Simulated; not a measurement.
Records of electronic-structure calculations.

```
! title: Tc of LuGe2 (Cmcm) from its phonons
! method: DFT PBEsol, scalar-relativistic, plane waves, PAW; PAW set soft_1
! program: unnamed code
! settings of one run: cutoff 420 eV, 6×6×6 k-mesh, Methfessel-Paxton occupations, smearing width 0.2 eV, 8×8×8 scattering mesh, 2×2×2 q-mesh, PAW set soft 1
! cost: 5 runs, 55 min in all on 8 threads of Arm Neoverse V2, shared host (the runs of this entry)
! notes: The program’s warnings: phonon interpolation lacks quadrupole term. The resistivity is not converged: the component that moves most changes by 78 % between the two finest meshes at 300 K. By the run’s own test the transition temperature is not converged in the fine mesh. The run’s transport test calls it not converged in the mesh; ρ(300 K) moves by 78 % in the component that moves most. These meshes are coarse. μ* is a typed number, phonons are harmonic, and spin fluctuations are left out; at μ* = 0.13 McMillan’s formula turns 1 % in λ into about 4.8 % in Tc.
! meshes: q 2×2×2, k 6×6×6, scattering 8×8×8
! coupling constant λ: 0.516
! log mean phonon energy ħω_log: 13.9 meV
! Allen–Dynes Tc at μ* = 0.1: 2.26 K
! Allen–Dynes Tc at μ* = 0.13: 1.41 K
! anisotropic Eliashberg Tc at μ* = 0.1: 4.35 K
! anisotropic Eliashberg Tc at μ* = 0.13: 3.19 K
CELL_PARAMETERS angstrom
1.98046 -7.57614 0.00000
1.98046 7.57614 0.00000
0.00000 0.00000 3.84304
ATOMIC_POSITIONS crystal
Lu 0.89798 0.10202 0.25000
Lu 0.10202 0.89798 0.75000
Ge 0.25205 0.74795 0.25000
Ge 0.74795 0.25205 0.75000
Ge 0.55655 0.44345 0.25000
Ge 0.44345 0.55655 0.75000
```

[Logs are printed without paths, hosts, clocks, repeated set-up lines and the standing remarks that a program may print on its own settings, such as how far it seeks lower states.]

[Hosts, paths, dates, database ids (printed as entryN), source tags and the programs' standing remarks are cut or masked in the printed files.]
